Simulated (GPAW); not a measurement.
**Optical spectrum of TiC, level by level**

Settings are changed, step by step, from a base run on TiC. The cell comes from an older database entry, whose edges can differ from later determinations, mostly by under a per cent.

Main program and level: GPAW 26.7.0; DFT, LDA, plane-wave PAW (GPAW data sets), scalar-relativistic, RPA, optical limit.

Most raw output is cut from this account.

The database entry behind the starting cell differs from later determinations by our own check (0.1 to 0.3 % short, probably kX units), so it need not match the best structure at ambient conditions.

### Step 1. The starting structure

The structure is cubic, space group Fm-3m (No. 225). The conventional cell has a = 4.319 Å, b = 4.319 Å, c = 4.319 Å, α = 90.00°, β = 90.00°, γ = 90.00°. Nearest to Ti lie 6 C at 2.16 Å. Nearest to C lie 6 Ti at 2.16 Å. Farther neighbours are not listed.

Coordinates:

```
Ti C
1.0
     0.00000    2.15930    2.15930
     2.15930    0.00000    2.15930
     2.15930    2.15930    0.00000
Ti C
1 1
Direct
  0.00000 0.00000 0.00000
  0.50000 0.50000 0.50000
```

### Step 2. Ground state

First the ground state: is it a metal or has it a gap?

This step: DFT, LDA, plane-wave PAW (GPAW data sets), scalar-relativistic, ground state (GPAW 26.7.0).

Contents of gs.py:

```python
from ase import Atoms
from ase.dft.bandgap import bandgap
from gpaw import GPAW, PW, FermiDirac

atoms = Atoms(['Ti', 'C'],
              cell=[[0.000000000000, 2.159300000000, 2.159300000000],
                    [2.159300000000, 0.000000000000, 2.159300000000],
                    [2.159300000000, 2.159300000000, 0.000000000000]],
              scaled_positions=[[0.000000000000, 0.000000000000, 0.000000000000],
                                [0.500000000000, 0.500000000000, 0.500000000000]],
              pbc=[True, True, True])
atoms.calc = GPAW(mode=PW(500), xc='LDA', kpts={'size': (9, 9, 9), 'gamma': True},
                  occupations=FermiDirac(0.05), maxiter=150, txt='gs.txt')
print('energy (eV)', atoms.get_potential_energy())
print('Fermi level (eV)', atoms.calc.get_fermi_level())
print('valence electrons', atoms.calc.get_number_of_electrons())
print('gap (eV)', bandgap(atoms.calc, output=None)[0])
print('direct gap (eV)', bandgap(atoms.calc, direct=True, output=None)[0])
atoms.calc.write('gs.gpw')
```

Launch:

```bash
$ OMP_NUM_THREADS=1 python gs.py
```

It took 9.8 s on 1 thread of Arm Neoverse N1, shared host; peak memory 0.13 GiB.

Numbers from this step:

- energy: -19.39 eV
- Fermi energy: 9.986 eV
- electrons: 16

There are states at the Fermi level within the smearing, so the occupations stay smeared and the carriers get a Drude term.

### Step 3. Bands for the response

The response needs many more empty bands than the density does.

This step: DFT, LDA, plane-wave PAW (GPAW data sets), scalar-relativistic, bands at fixed density (GPAW 26.7.0).

Contents of nscf.py:

```python
from ase.dft.bandgap import bandgap
from gpaw import GPAW, FermiDirac

calc = GPAW('gs.gpw').fixed_density(kpts={'size': (24, 24, 24), 'gamma': True}, nbands=27, convergence={'bands': 21},
                                    occupations=FermiDirac(0.05), txt='nscf.txt')
print('gap (eV)', bandgap(calc, output=None)[0])
print('direct gap (eV)', bandgap(calc, direct=True, output=None)[0])
print('top band over the Fermi level (eV)', min(calc.get_eigenvalues(kpt=k)[20] for k in range(len(calc.get_ibz_k_points()))) - calc.get_fermi_level())
calc.write('full.gpw', mode='all')
```

Launch:

```bash
$ OMP_NUM_THREADS=1 python nscf.py
```

It took 1.8 min on 1 thread; peak memory 0.28 GiB.

### Step 4. Dielectric function, RPA

Transitions between filled and empty bands, summed over the zone, give the optical response, so mesh, band count and broadening shape it.

The induced potential is part of this response.

This step: DFT, LDA, plane-wave PAW (GPAW data sets), scalar-relativistic, RPA, optical limit (GPAW 26.7.0).

Contents of df.py:

```python
from gpaw.response.df import DielectricFunction

df = DielectricFunction('full.gpw', frequencies={'type': 'nonlinear', 'domega0': 0.03, 'omega2': 8},
                        ecut=50,
                        eta=0.15,
                        nbands=21,
                        rate=0.1,
                        txt='df.txt')
for direction in ['x']:
    df.get_dielectric_function(xc='RPA', direction=direction, filename=f'df_{direction}.csv')
```

Launch:

```bash
$ OMP_NUM_THREADS=1 python df.py
```

It took 30 s on 1 thread; peak memory 0.24 GiB.

Numbers from this step:

- main peak of the optical conductivity above 1 eV, first axis: 6.866 eV

Table of Im ε, E ∥ x by photon energy; read off at these points:

| photon energy (eV) | Im ε, E ∥ x |
| --- | --- |
| 1.0 | 25.7 |
| 2.0 | 16.2 |
| 2.7 | 16.2 |
| 3.0 | 14.5 |
| 4.0 | 11.5 |
| 5.0 | 11.8 |
| 6.0 | 7.63 |
| 6.9 | 9.33 |
| 7.0 | 8.59 |
| 8.0 | 4.54 |
| 9.0 | 4.45 |
| 10.0 | 2.66 |
| 11.0 | 1.27 |
| 12.0 | 1.53 |
| 13.0 | 2.54 |
| 14.0 | 2.28 |
| 15.0 | 1.56 |
| 16.0 | 1.48 |
| 17.0 | 1.31 |
| 18.0 | 1.13 |
| 19.0 | 1.41 |
| 20.0 | 1.15 |
| 21.0 | 0.916 |
| 22.0 | 0.483 |
| 23.0 | 0.526 |
| 24.0 | 0.428 |
| 25.0 | 0.433 |
| 26.0 | 0.272 |
| 27.0 | 0.250 |

The Im ε, E ∥ x has a distinct peak at 6.87 eV. 

### Step 5. ALDA kernel

ALDA on top of RPA lets exchange and correlation respond too.

This step: DFT, LDA, plane-wave PAW (GPAW data sets), scalar-relativistic, linear-response TDDFT with the ALDA kernel, optical limit (GPAW 26.7.0).

Changes to df.py since step 4:

```diff
@@ -9,2 +9,2 @@
 for direction in ['x']:
-    df.get_dielectric_function(xc='RPA', direction=direction, filename=f'df_{direction}.csv')
+    df.get_dielectric_function(xc='ALDA', direction=direction, filename=f'df_{direction}.csv')
```

Launch:

```bash
$ OMP_NUM_THREADS=1 python df.py
```

It took 31 s on 1 thread; peak memory 0.34 GiB.

This step gave:

```
main peak of the optical conductivity above 1 eV, first axis : 6.864 eV
```

The runs together. Im ε against photon energy; read off at these points:

| photon energy (eV) | base run | ALDA kernel |
| --- | --- | --- |
| 0.50 | 49.7 | 49.7 |
| 1.00 | 25.7 | 25.7 |
| 1.50 | 18.9 | 18.9 |
| 2.00 | 16.2 | 16.2 |
| 2.50 | 14.6 | 14.6 |
| 2.74 | 16.3 | 16.3 |
| 3.00 | 14.5 | 14.5 |
| 3.50 | 12.2 | 12.2 |
| 4.00 | 11.5 | 11.5 |
| 4.50 | 11.2 | 11.2 |
| 5.00 | 11.8 | 11.8 |
| 5.50 | 9.66 | 9.66 |
| 6.00 | 7.63 | 7.63 |
| 6.50 | 7.14 | 7.13 |
| 6.87 | 9.44 | 9.39 |
| 7.00 | 8.59 | 8.52 |
| 7.50 | 4.96 | 4.90 |
| 8.00 | 4.54 | 4.48 |
| 8.50 | 4.46 | 4.40 |
| 9.00 | 4.45 | 4.39 |
| 9.50 | 3.81 | 3.75 |
| 10.00 | 2.66 | 2.62 |
| 10.50 | 1.94 | 1.93 |
| 11.00 | 1.27 | 1.28 |
| 11.50 | 1.22 | 1.26 |
| 12.00 | 1.53 | 1.56 |
| 12.50 | 1.86 | 1.91 |
| 13.00 | 2.54 | 2.65 |
| 13.50 | 2.26 | 2.33 |
| 14.00 | 2.28 | 2.35 |
| 14.50 | 1.96 | 2.03 |
| 15.00 | 1.56 | 1.62 |
| 15.50 | 1.53 | 1.58 |
| 16.00 | 1.48 | 1.54 |
| 16.50 | 1.54 | 1.62 |
| 17.00 | 1.31 | 1.38 |
| 17.50 | 1.14 | 1.22 |
| 18.00 | 1.13 | 1.25 |
| 18.50 | 1.24 | 1.31 |
| 19.00 | 1.41 | 1.46 |
| 19.50 | 1.21 | 1.19 |
| 20.00 | 1.15 | 1.10 |
| 20.50 | 1.02 | 0.950 |
| 21.00 | 0.916 | 0.839 |
| 21.50 | 0.657 | 0.586 |
| 22.00 | 0.483 | 0.445 |
| 22.50 | 0.509 | 0.478 |
| 23.00 | 0.526 | 0.501 |
| 23.50 | 0.432 | 0.426 |
| 24.00 | 0.428 | 0.424 |
| 24.50 | 0.473 | 0.475 |
| 25.00 | 0.433 | 0.436 |
| 25.50 | 0.392 | 0.395 |
| 26.00 | 0.272 | 0.281 |
| 26.50 | 0.241 | 0.245 |
| 27.00 | 0.250 | 0.253 |

The conductivity's main peak above 1 eV hardly moves (6.866 to 6.864 eV), at about the same cost with the bands' step included (this step alone took 31 s, against 30 s).

The Im ε (base run) has a distinct peak at 6.87 eV. 

### Step 6. Fewer bands

Transitions reach only as high as the empty bands summed, and the bands left out also lower the static response.

This step: DFT, LDA, plane-wave PAW (GPAW data sets), scalar-relativistic, RPA, optical limit (GPAW 26.7.0).

Contents of df.py:

```python
from gpaw.response.df import DielectricFunction

df = DielectricFunction('full.gpw', frequencies={'type': 'nonlinear', 'domega0': 0.03, 'omega2': 8},
                        ecut=50,
                        eta=0.15,
                        nbands=12,
                        rate=0.1,
                        txt='df.txt')
for direction in ['x']:
    df.get_dielectric_function(xc='RPA', direction=direction, filename=f'df_{direction}.csv')
```

Launch:

```bash
$ OMP_NUM_THREADS=1 python df.py
```

The job ended after 21 s (1 thread; peak memory 0.24 GiB).

This step gave:

```
main peak of the optical conductivity above 1 eV, first axis : 6.863 eV
```

The runs together. Table of Im ε by photon energy; read off at these points:

| photon energy (eV) | base run | fewer bands |
| --- | --- | --- |
| 0.50 | 49.7 | 49.7 |
| 1.00 | 25.7 | 25.7 |
| 1.50 | 18.9 | 18.9 |
| 2.00 | 16.2 | 16.2 |
| 2.50 | 14.6 | 14.6 |
| 2.74 | 16.3 | 16.3 |
| 3.00 | 14.5 | 14.5 |
| 3.50 | 12.2 | 12.2 |
| 4.00 | 11.5 | 11.4 |
| 4.50 | 11.2 | 11.1 |
| 5.00 | 11.8 | 11.5 |
| 5.50 | 9.66 | 9.41 |
| 6.00 | 7.63 | 7.22 |
| 6.50 | 7.14 | 6.62 |
| 6.87 | 9.44 | 8.72 |
| 7.00 | 8.59 | 7.87 |
| 7.50 | 4.96 | 4.23 |
| 8.00 | 4.54 | 3.64 |
| 8.50 | 4.46 | 3.32 |
| 9.00 | 4.45 | 2.10 |
| 9.50 | 3.81 | 1.17 |
| 10.00 | 2.66 | 0.795 |
| 10.50 | 1.94 | 0.574 |
| 11.00 | 1.27 | 0.472 |
| 11.50 | 1.22 | 0.582 |
| 12.00 | 1.53 | 0.562 |
| 12.50 | 1.86 | 0.511 |
| 13.00 | 2.54 | 0.940 |
| 13.50 | 2.26 | 0.629 |
| 14.00 | 2.28 | - |
| 14.50 | 1.96 | - |
| 15.00 | 1.56 | - |
| 15.50 | 1.53 | - |
| 16.00 | 1.48 | - |
| 16.50 | 1.54 | - |
| 17.00 | 1.31 | - |
| 17.50 | 1.14 | - |
| 18.00 | 1.13 | - |
| 18.50 | 1.24 | - |
| 19.00 | 1.41 | - |
| 19.50 | 1.21 | - |
| 20.00 | 1.15 | - |
| 20.50 | 1.02 | - |
| 21.00 | 0.916 | - |
| 21.50 | 0.657 | - |
| 22.00 | 0.483 | - |
| 22.50 | 0.509 | - |
| 23.00 | 0.526 | - |
| 23.50 | 0.432 | - |
| 24.00 | 0.428 | - |
| 24.50 | 0.473 | - |
| 25.00 | 0.433 | - |
| 25.50 | 0.392 | - |
| 26.00 | 0.272 | - |
| 26.50 | 0.241 | - |
| 27.00 | 0.250 | - |

The conductivity's main peak above 1 eV hardly moves (6.866 to 6.863 eV), at about the same cost with the bands' step included (this step alone took 21 s, against 30 s).

The Im ε (base run) has a distinct peak at 6.87 eV. 

### Step 7. Carrier damping, 0.01 eV

The carriers' scattering rate is a typed number in the Drude term.

Changes to df.py since step 6:

```diff
@@ -5,4 +5,4 @@
                         eta=0.15,
-                        nbands=12,
-                        rate=0.1,
+                        nbands=21,
+                        rate=0.01,
                         txt='df.txt')
```

Launch:

```bash
$ OMP_NUM_THREADS=1 python df.py
```

Elapsed: 29 s, on 1 thread; peak memory 0.24 GiB.

Numbers from this step:

| Item | Value |
| --- | --- |
| main peak of the optical conductivity above 1 eV, first axis | 6.866 eV |

The runs together. Im ε against photon energy; read off at these points:

| photon energy (eV) | base run | carrier damping, 0.01 eV |
| --- | --- | --- |
| 1.0 | 25.7 | 23.5 |
| 2.0 | 16.2 | 15.9 |
| 2.7 | 16.2 | 16.1 |
| 3.0 | 14.5 | 14.4 |
| 4.0 | 11.5 | 11.5 |
| 5.0 | 11.8 | 11.7 |
| 6.0 | 7.63 | 7.62 |
| 6.9 | 9.33 | 9.32 |
| 7.0 | 8.59 | 8.58 |
| 8.0 | 4.54 | 4.54 |
| 9.0 | 4.45 | 4.45 |
| 10.0 | 2.66 | 2.66 |
| 11.0 | 1.27 | 1.27 |
| 12.0 | 1.53 | 1.52 |
| 13.0 | 2.54 | 2.54 |
| 14.0 | 2.28 | 2.28 |
| 15.0 | 1.56 | 1.56 |
| 16.0 | 1.48 | 1.48 |
| 17.0 | 1.31 | 1.31 |
| 18.0 | 1.13 | 1.13 |
| 19.0 | 1.41 | 1.41 |
| 20.0 | 1.15 | 1.15 |
| 21.0 | 0.916 | 0.916 |
| 22.0 | 0.483 | 0.483 |
| 23.0 | 0.526 | 0.525 |
| 24.0 | 0.428 | 0.427 |
| 25.0 | 0.433 | 0.432 |
| 26.0 | 0.272 | 0.272 |
| 27.0 | 0.250 | 0.250 |

The conductivity's main peak above 1 eV stays at 6.87 eV, at about the same cost with the bands' step included (this step alone took 29 s, against 30 s).

The Im ε (base run) has a distinct peak at 6.87 eV. 

### Step 8. Coarser mesh, 16×16×16

The spectrum is a sum over the zone, so the mesh is the first thing to converge.

This step: DFT, LDA, plane-wave PAW (GPAW data sets), scalar-relativistic, bands at fixed density (GPAW 26.7.0).

Changes to nscf.py since step 3:

```diff
@@ -3,3 +3,3 @@
 
-calc = GPAW('gs.gpw').fixed_density(kpts={'size': (24, 24, 24), 'gamma': True}, nbands=27, convergence={'bands': 21},
+calc = GPAW('gs.gpw').fixed_density(kpts={'size': (16, 16, 16), 'gamma': True}, nbands=27, convergence={'bands': 21},
                                     occupations=FermiDirac(0.05), txt='nscf.txt')
```

Launch:

```bash
$ OMP_NUM_THREADS=1 python nscf.py
```

Run time: 38 s. Hardware: 1 thread; peak memory 0.18 GiB.

### Step 9. Dielectric function on the coarser mesh, 16×16×16

This step: DFT, LDA, plane-wave PAW (GPAW data sets), scalar-relativistic, RPA, optical limit (GPAW 26.7.0).

Changes to df.py since step 7:

```diff
@@ -6,3 +6,3 @@
                         nbands=21,
-                        rate=0.01,
+                        rate=0.1,
                         txt='df.txt')
```

Launch:

```bash
$ OMP_NUM_THREADS=1 python df.py
```

It took 12 s on 1 thread; peak memory 0.22 GiB.

The sum runs over mesh points 0.16 Å⁻¹ apart with no interpolation, so peaks are partly noise of the mesh, and the Drude plasma energy, a sum over the Fermi surface, isn't converged.

The runs together. Table of Im ε by photon energy; read off at these points:

| photon energy (eV) | base run | dielectric function on the coarser mesh, 16×16×16 |
| --- | --- | --- |
| 1.0 | 25.7 | 22.3 |
| 2.0 | 16.2 | 15.6 |
| 2.7 | 16.2 | 17.4 |
| 3.0 | 14.5 | 13.1 |
| 4.0 | 11.5 | 11.2 |
| 5.0 | 11.8 | 11.5 |
| 6.0 | 7.63 | 7.55 |
| 6.9 | 9.33 | 8.41 |
| 7.0 | 8.59 | 7.50 |
| 8.0 | 4.54 | 4.22 |
| 9.0 | 4.45 | 4.59 |
| 10.0 | 2.66 | 2.52 |
| 11.0 | 1.27 | 1.26 |
| 12.0 | 1.53 | 1.51 |
| 13.0 | 2.54 | 2.64 |
| 14.0 | 2.28 | 2.23 |
| 15.0 | 1.56 | 1.46 |
| 16.0 | 1.48 | 1.46 |
| 17.0 | 1.31 | 1.32 |
| 18.0 | 1.13 | 1.18 |
| 19.0 | 1.41 | 1.43 |
| 20.0 | 1.15 | 1.19 |
| 21.0 | 0.916 | 0.882 |
| 22.0 | 0.483 | 0.444 |
| 23.0 | 0.526 | 0.510 |
| 24.0 | 0.428 | 0.433 |
| 25.0 | 0.433 | 0.441 |
| 26.0 | 0.272 | 0.280 |
| 27.0 | 0.250 | 0.253 |

### Step 10. What came out

- main peak of the optical conductivity above 1 eV, first axis: 6.87 eV

What this shows: The conductivity's main peak above 1 eV changes by under 1 % in “fewer bands”, “ALDA kernel” and “carrier damping, 0.01 eV”. The carriers' damping of 0.1 eV is typed, not computed; it shapes the response at the lowest energies. The sum runs over mesh points, so small or evenly spaced maxima can still be ripples of the mesh. The curves end at 27 eV, about where the summed bands run out. In this version of GPAW the matrix elements of the optical limit are incomplete, which can lower ε − 1 by up to a tenth where first-row anions or d states rule, and shift it by more in d metals. GPAW's carrier term has the form −ωp²/(ω + i·rate)², which damps like twice the rate and fails at low energy, so the curves leave the lowest energies out.

[Machine, clock and banner lines and Python warnings are left out of the logs.]

[Logs are printed without paths, hosts, clocks, repeated set-up lines and the standing remarks that a program may print on its own settings, such as how far it seeks lower states.]

[Hosts, paths, dates, database ids (printed as entryN), source tags and the programs' standing remarks are cut or masked in the printed files.]
